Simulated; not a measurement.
# Si_O (0) in a 80-atom cell of Al2O3 (R-3c), part 2 of 2

One charge state (0) of a substitutional impurity in Al2O3 (R-3c), run in a cell of 80 host atoms with 1 O taken out and 1 Si put in.

Plane-wave PAW DFT, PBEsol; relaxation and single points of a defect supercell.

So far: The starting structure; Geometry, PBEsol.

## 3. Single point on the relaxed structure

Level of this step: plane-wave PAW DFT, PBEsol; single point of a neutral defect supercell on the structure relaxed with PBEsol; PAW set soft_1.

Defect states can disperse in a cell of this size, so the energy is taken again at a 2×2×2 shifted mesh, on the relaxed structure. This run also reports how far each state near the gap is spread, and the spin density at the nuclei.

The sampling is now a 2×2×2 shifted mesh.

q0_M2.point/input.yaml

```yaml
crystal:
  checkpoint: "../q0_M2.relax.run"
  host: checkpoint
basis:
  ecutwfc: 420
  xc_grid: 2
hamiltonian:
  xc: pbesol
  pseudopotentials: { kind: paw, paw: { folder: soft_1 }, xc_functional: pbe }
kpoints:
  mp_grid: { grid: [2, 2, 2], shift: [0.5, 0.5, 0.5] }
magnetization:
  spin_polarized: true
  initial_magnetization: 2
  spin_locking: { lock_magnetization: hard }
scf:
  occupations: { method: fermi_dirac, width: 0.01 }
  max_iter: 80
output:
  forces: true
  eigenvalues: true
  charged_corrections:
    epsilon: [3.29, 3.29, 3.26]
    static_epsilon: [9.66, 9.66, 11.75]
    defect_position: [0.625, 0.277916, 0.472084]
  eigenstates: { localisation: true }
  populations: true
  efg: {}
  band_densities: [{ bands: [v1, v1] }, { bands: [c1, c1] }]
  write_density: true
  write_potential: true
  volumetric_format: npy
checkpoint:
  read: "../q0_M2.relax.run"
  write: "../q0_M2.point.run"
  compress: false
  write_wavefunctions: false
  write_every: 100000
```

Run with:

```
dft run input.yaml --threads 4 --pin off --max-ram 7536MiB --backend cpu --events-out ev --progress --plain --runs-dir out
```

Numbers of over 12 decimals in the logs are rounded to 6 here.

Output:

```text
[...]
crystal.checkpoint: the structure is that of <dir>, a `relax` run, at its step 6: its result, under pbesol at a charge of 0 e; 80 atoms read, 0 with a starting moment; crystal.structure_sha256 for this input is
[...]
Crystal: 80 atoms, lattice volume = 684.717 Å³
Basis set: ecut = 420 eV, 13355 PW (Γ), exchange–correlation on 144×144×144 points (8 copies of the dense FFT grid, shifted against one another)
Bands: 272, of which v1, the nominal top of the filled ones, is band 191 counted from 1 (190 counted from 0)
Symmetry: 1 space group operations
[...]
k-points: 4 of 8 (time reversal used)
[...]
Stability of the state it starts from, as read at its close in the collinear treatment: not read negative (Ritz values of 1 − χ₀K, real part plus size of imaginary part, from 1.0 to 1.3, by its mixing steps under no symmetry); [...]
Starting moments: Σ|m| = 2 μB on 80 of 80 sites; this step starts from the density that it was given
[...]
iter 1 solved again at ethr=3.00e-7 eV; its pass at ethr=3.10e-3 eV (dr2=1.15e-3 eV) is discarded
[...]
SCF iter   7: F=-43880.026253 eV  HF=-43880.026253 eV  |F-HF|=1.51e-9  |Δ(HF+E_count)|=   5.66e-9  Δρ=4.06e-7 (↑4.06e-7 ↓3.95e-7)  dr2=3.20e-9  dr2_m=4.33e-11  M=2.000 μB ∫|m|=2.072 μB  ethr=4.25e-12  ⟨swp⟩=6.6  Hψ=9520  notcnv=0
SCF 1 converged in 7 iterations: F = -43880.026253 eV  dr2 = 3.20e-9
[...]
SCF converged after 7 iterations
[...]
Magnetization: 2.0000 μB (192.0000 up, 190.0000 down)
Absolute magnetization: 2.0756 μB (∫|ρ↑−ρ↓|, with the PAW one-centre terms)
[...]
Per-site moments (μB) at R_I (Å): [(0.000123344, 0.754623), (0.00614559, 0.728480), (5.343414646350461e-7, 0.763272), [... 77 left out ...]
Free energy (F): -43880.026253 eV
[...]
Internal energy: -43880.026253 eV  (E = F + TS)
E sigma→0 (E₀):  -43880.026253 eV
Fermi energy:    11.432431 (↑ 12.650302, ↓ 11.167287) eV
[...]
--- Forces (eV/Å), atoms counted from 1 ---
  atom   1  Al    -0.00414544    -0.00157949     0.00351446
  atom   2  Al    -0.01295420    -0.00074110    -0.00296910
  [... 13 atoms left out ...]
  atom  16  O      0.00910543     0.01531937     0.00190201
  [... 1 atom left out ...]
  atom  18  O      0.00016048     0.01528617     0.00494529
  [... 22 atoms left out ...]
  atom  41  Al     0.00691496     0.01435866     0.00060239
  [... 3 atoms left out ...]
  atom  45  O     -0.00387097    -0.00531596    -0.00126486
  [... 3 atoms left out ...]
  atom  49  Si    -0.01220454     0.02191691     0.00288518
  [... 3 atoms left out ...]
  atom  53  Al    -0.00963635    -0.01851355    -0.00130421
  atom  54  Al     0.01974903    -0.00038929     0.00275233
  [... 2 atoms left out ...]
  atom  57  O      0.00813271     0.00022757     0.00106026
  [... 22 atoms left out ...]
  atom  80  O     -0.02127488    -0.00072695    -0.00348450
  max |Σ_I F_I| component: 4.83e-6 eV/Å
--- PAW observables at the nuclei: V_zz in 10²¹ V/m², potentials from the cell's mean, atoms counted from 1 ---
  [... 2 lines on atoms farther from the defect left out ...]
  atom   2  Al V_zz =    -5.742158   η = 0.2891   by run symmetry: allowed
            electrostatic potential = -1232.981475 V   contact ρ = 10084.662571 e/Å³   contact ρ_s (e/Å³): all electrons +0.253344, valence +0.256569
  [... 26 lines on atoms farther from the defect left out ...]
  atom  16  O  V_zz =    -3.221169   η = 0.8927   by run symmetry: allowed
[...]
atom  18  O  V_zz =    -3.295613   η = 0.9263   by run symmetry: allowed
[...]
atom  41  Al V_zz =    -5.732714   η = 0.2871   by run symmetry: allowed
[...]
atom  45  O  V_zz =    -2.990928   η = 0.5592   by run symmetry: allowed
[...]
atom  49  Si V_zz =   -15.331594   η = 0.0764   by run symmetry: allowed
[...]
atom  53  Al V_zz =    -2.826346   η = 0.3249   by run symmetry: allowed
[...]
atom  54  Al V_zz =    -2.826111   η = 0.3252   by run symmetry: allowed
[...]
atom  57  O  V_zz =    -2.994641   η = 0.5576   by run symmetry: allowed
[...]
atom  80  O  V_zz =    -3.216814   η = 0.8968   by run symmetry: allowed
[...]
--- Band table (eV; the first three rows and the last of 8) ---
[...]
[... further k-points left out ...]
--- Löwdin populations: 80 sites ---
  site symbol       q [e]    m [muB]
     0     Al      1.7376     0.0004
     1     Al      1.9096     0.0254
  [... 13 atoms left out ...]
    15      O      6.7648     0.0591
  [... 1 atom left out ...]
    17      O      6.7809     0.0132
  [... 22 atoms left out ...]
    40     Al      1.9096     0.0256
  [... 3 atoms left out ...]
    44      O      6.7603     0.0537
  [... 3 atoms left out ...]
    48     Si      4.2595     1.1753
  [... 3 atoms left out ...]
    52     Al      1.8384     0.1048
    53     Al      1.8386     0.1046
  [... 2 atoms left out ...]
    56      O      6.7604     0.0535
  [... 22 atoms left out ...]
    79      O      6.7649     0.0589
  spilling = 0.008059 (of n_electrons = 382.000000)
--- Band densities, each state counted as filled ---
  window                                       electrons  max residual (eV)  cut levels
  bands: [v1, v1]                    1.000000 + 1.000000             7.5e-5           0
  bands: [c1, c1]                    1.000000 + 1.000000             9.2e-5           0
```

The job ended after 59 s (4 threads of Intel Xeon Gold 6455B (Sapphire Rapids), shared host; peak memory 4 GiB; 3.6 min of CPU time).

Under PBEsol at a 2×2×2 shifted mesh the largest force component on this structure is 0.03 eV/Å.

States next to the filling edge at the first k-point, on the run's own zero (eigenstates.tsv). The participation number counts the atoms that a state is spread over, of 80; bands count from 0.

```
spin  band  energy (eV)  occupation  participation  largest share on  share
down   184        7.396        1.00           36.1               O50   0.05
down   185        7.461        1.00           28.6               O47   0.07
down   186        7.514        1.00           45.5               O39   0.04
down   187        7.580        1.00           29.1               O16   0.10
down   188        7.705        1.00           19.8              Si49   0.15
down   189       10.644        1.00            5.7              Si49   0.37
down   190       11.759        0.00            5.5              Si49   0.39
down   191       12.330        0.00            4.7              Si49   0.44
down   192       14.152        0.00           78.3               O25   0.02
down   193       15.551        0.00           77.0               O25   0.02
down   194       16.261        0.00           34.2              Si49   0.09
  up   186        7.492        1.00           41.8               O37   0.05
  up   187        7.533        1.00           35.1               O18   0.08
  up   188        7.558        1.00           29.7               O80   0.09
  up   189       10.269        1.00            6.0              Si49   0.37
  up   190       10.709        1.00            5.5              Si49   0.39
  up   191       11.168        1.00            4.4              Si49   0.45
  up   192       14.126        0.00           78.2               O25   0.02
  up   193       15.503        0.00           75.3              Al53   0.02
  up   194       15.922        0.00           19.0              Si49   0.15
  up   195       16.139        0.00           21.4              Si49   0.15
  up   196       16.310        0.00           43.4              Si49   0.08
```

Under PBEsol at the first k-point of a 2×2×2 shifted mesh, the highest filled state is spin up, spread over 4 of 80 atoms, and the lowest empty one, 0.59 eV above it, is spin down, spread over 5 of 80 atoms.

Valence electrons by atom (Löwdin), nearest atoms first, with the excess over far atoms of the same element, which can also hold differences between inequivalent host sites (the log counts sites from 0):

```
atom  distance from the centre (Å)  electrons  excess
Si49                          0.23      4.260       -
Al53                          2.12      1.838   0.095
Al54                          2.13      1.839   0.095
 Al2                          2.23      1.910   0.166
Al41                          2.24      1.910   0.166
 O16                          2.57      6.765  -0.010
 O80                          2.57      6.765  -0.010
 O45                          2.75      6.760  -0.015
```

The largest moments in the atoms' spheres: Si49 0.39, O16 0.05, O80 0.05, O45 0.05, O57 0.05, O50 0.04 μB.

Contact couplings A = (2/3) μ0 ge μB gN μN ρs / (2S h), for each element's most abundant magnetic isotope:

```
atom  isotope  distance from the centre (Å)  contact spin density (e/Å³)  A (MHz)
Al53     27Al                          2.12                         1.58    136.2
Al54     27Al                          2.13                         1.58    136.1
 O45      17O                          2.75                        0.742    -33.3
 O57      17O                          2.75                        0.740    -33.2
Si49     29Si                          0.23                        0.464    -30.6
 O16      17O                          2.57                        0.544    -24.4
 O80      17O                          2.57                        0.541    -24.3
Al41     27Al                          2.24                        0.259     22.3
 Al2     27Al                          2.23                        0.253     21.9
 O50      17O                          2.97                        0.376    -16.9
```

Spin density in the bc plane at fractional x = 0.625, through the centre, with atoms of Al and Si and O within 0.45 Å of it.

Values in e/Å³, 13 rows by 16 columns, each cell a mean:
```
0.00 0.00 0.00 0.00 0.00 0.00 0.00 0.00 0.00 0.00 0.00 0.00 0.00 0.00 0.00 0.00
0.00 0.00 0.00 0.00 0.00 0.00 0.00 0.00 0.00 0.00 0.00 0.00 0.00 0.00 0.00 0.00
0.00 0.00 0.00 0.00 0.00 0.00 0.00 0.00 0.00 0.00 0.00 0.00 0.00 0.00 0.00 0.00
0.00 0.00 0.00 0.00 0.00 0.00 0.00 0.00 0.00 0.00 0.00 0.00 0.00 0.00 0.00 0.00
0.00 0.01 0.05 0.09 0.05 0.01 0.00 0.00 0.00 0.00 0.00 0.00 0.00 0.00 0.00 0.00
0.00 0.05 0.13 0.18 0.20 0.08 0.01 0.00 0.00 0.00 0.00 0.00 0.00 0.00 0.00 0.00
0.00 0.03 0.15 0.20 0.10 0.12 0.07 0.01 0.00 0.00 0.00 0.00 0.00 0.00 0.00 0.00
0.00 0.00 0.03 0.12 0.11 0.08 0.12 0.04 0.00 0.00 0.00 0.00 0.00 0.00 0.00 0.00
0.00 0.00 0.00 0.02 0.06 0.10 0.11 0.05 0.01 0.00 0.00 0.00 0.00 0.00 0.00 0.00
0.00 0.00 0.00 0.00 0.00 0.01 0.02 0.02 0.00 0.00 0.00 0.00 0.00 0.00 0.00 0.00
0.00 0.00 0.00 0.00 0.00 0.00 0.00 0.00 0.00 0.00 0.00 0.00 0.00 0.00 0.00 0.00
0.00 0.00 0.00 0.00 0.00 0.00 0.00 0.00 0.00 0.00 0.00 0.00 0.00 0.00 0.00 0.00
0.00 0.00 0.00 0.00 0.00 0.00 0.00 0.00 0.00 0.00 0.00 0.00 0.00 0.00 0.00 0.00
```
Columns run along b (10.3 Å), rows up along c (10.3 Å). Atoms in or near the plane, at fractional coordinates: Al at (0.07, 0.08), Al at (0.18, 0.18), Si at (0.30, 0.45), O at (0.28, 0.97), Al at (0.57, 0.07), Al at (0.68, 0.18), O at (0.78, 0.47), Al at (0.57, 0.57), Al at (0.67, 0.68), O at (0.78, 0.97).

Valence density in the bc plane at fractional x = 0.625, through the centre, with atoms of Al and Si and O within 0.45 Å of it. It is the smooth field of the valence electrons, not physical close to the nuclei.

Ten steps, logarithmic in the rise over the least value, from '_' (0.1 e/Å³) to '@' (7.4 e/Å³), each cell a mean:
```
====--::::--**@@@@%%++::__..--====--::::++%%@@@@##==..__::
--====--::..==**%%%%**--....--==++==--..::++##%%##++::__..
::======::__..::==++++--..__..--++==--..__..--++++==::____
__::----::..____..::::::______::--==--::______..::::..____
__....::::..........__________....::::::........__________
............::------::..____....::::......::----::..______
..::::::..__..--==++==--......::::::..____::======--......
::::::::::....::==++++==--::::::::::::..__..--==++==--....
..::::::::::::::::--====--::..::::::::::....::--------::..
__....::::--------::::::::::..__....::--------::..::::::..
..__..::------==----..........______::==++****==..____....
--::::::----==------::..__..::::....::==**%%@@##==..__..::
====--::::------::::--::....::------::::++%%@@@@##==....::
==++++--::::----::::::--::..::--====::..::++##%%##++::..::
--==++==::....::--::----::....::====--..__..--++++==::__..
..::----::..__..::::----::..__..::----::______..::::..____
__..::::::..................____..::::::........__________
....::::......::::::....______............::----::..______
::::::::..__..::--==--::..__....::::..____::==++++--::....
::::::::..____::--====--::....::::::::..__..--==++++--::::
..::::::::::....::--==----::....::::::::....::--====--::::
____..::::------::..::::::::..__....::------::::::::::::..
..____..--==****++::..__......______::--++**++==..____....
--::....--++##@@%%**::____..::--::..::==**%%@@##==..____::
```
Columns run along b (10.3 Å), rows up along c (10.3 Å). Atoms in or near the plane, at fractional coordinates: Al at (0.07, 0.08), Al at (0.18, 0.18), Si at (0.30, 0.45), O at (0.28, 0.97), Al at (0.57, 0.07), Al at (0.68, 0.18), O at (0.78, 0.47), Al at (0.57, 0.57), Al at (0.67, 0.68), O at (0.78, 0.97).

Electrostatic potential energy in the bc plane at fractional x = 0.625, through the centre, with atoms of Al and Si and O within 0.45 Å of it. With pseudopotentials it is smooth inside the atoms' cores, unlike the true potential.

Ten even steps from '0' (-24 eV) to '9' (13 eV), each cell a mean:
```
87656840007999986557710039999
98888985105999987888972017999
99899999868999998899999768999
99989999999999999889999999999
99876789999999998767899999999
99854468999999998644579999999
99865555778999998657657889999
89986554677888788756765788988
56888655789986556776555789876
45578877889986465578766899975
45557865689997568658646899986
64457730037999755547400289998
87667731532799986557710039999
97789972350389998888972018999
98889997310279999999999778999
99889999865689999999999999999
99876789999899998777899999999
99754468999999998644579999999
99855755899999998756656889999
78875675688998788865765778987
55677554589986556776554788875
56568776789986455578766799975
57756855799998567658756899986
65555710169999755547500289998
```
Columns run along b (10.3 Å; values clipped at the 3rd and 97th percentile), rows up along c (10.3 Å). Atoms in or near the plane, at fractional coordinates: Al at (0.07, 0.08), Al at (0.18, 0.18), Si at (0.30, 0.45), O at (0.28, 0.97), Al at (0.57, 0.07), Al at (0.68, 0.18), O at (0.78, 0.47), Al at (0.57, 0.57), Al at (0.67, 0.68), O at (0.78, 0.97).

## 4. Summary of results

```yaml
charge: 0
total_moment: 2.00 μB, locked in the input
energy_over_the_lowest_state_of_this_charge_uncorrected: 0.32 eV
energy_gained_in_the_first_finished_relaxation_of_this_state_as_set_up: 7.69 eV, from the randomly displaced start
largest_displacement_from_the_ideal_sites: 0.38 Å
neighbours_of_si49: Al 2.13, Al 2.13, Al 2.30, Al 2.30, O 2.70, O 2.70, O 2.76, O 2.76 Å
move_of_si49_off_its_site: 0.24 Å
highest_filled_state_at_the_first_k_point: spin up, spread over 4 of 80 atoms
lowest_empty_state_at_the_first_k_point: 0.59 eV above it, spin down, spread over 5 of 80 atoms
largest_contact_hyperfine_coupling: 136 MHz (27Al, Al53)
```

At charge 0 the cell relaxes by 7.69 eV from its start (a figure that depends in part on that start) in its first finished relaxation; after the last one (PBEsol) atoms stand up to 0.38 Å from the ideal sites; at the first k-point the highest filled state is spread over 4 of 80 atoms and the lowest empty one lies 0.59 eV above it. place-levels (PBEsol) holds charge 0 at 0 μB (lowest) and 2 μB (0.32 eV over the lowest), and puts (+1/0) at 3.78 eV and (0/−1) at 4.40 eV above the valence top, with a gap of 6.04 eV. Another run of this charge, with another spin or start, lies 0.32 eV lower under PBEsol at a 2×2×2 shifted mesh, so this is not the ground state. The energy fell by 7.690 eV from the randomly displaced start; against the sites as typed, Al2 ends farthest off, by 0.38 Å, once the mean shift is taken out. What this leaves open: PBEsol makes the gap too small and tends to spread out bound carriers.

[Logs are printed without paths, hosts, clocks, repeated set-up lines and the standing remarks that a program may print on its own settings, such as how far it seeks lower states.]

[Hosts, paths, dates, database ids (printed as entryN), source tags and the programs' standing remarks are cut or masked in the printed files.]

[A defect's name tells the site on which it was built; relaxed atoms can leave that site.]

[For some hosts the program warned that the k-mesh of the response run may be too coarse for force constants and the static dielectric constant; such warnings are not shown here.]
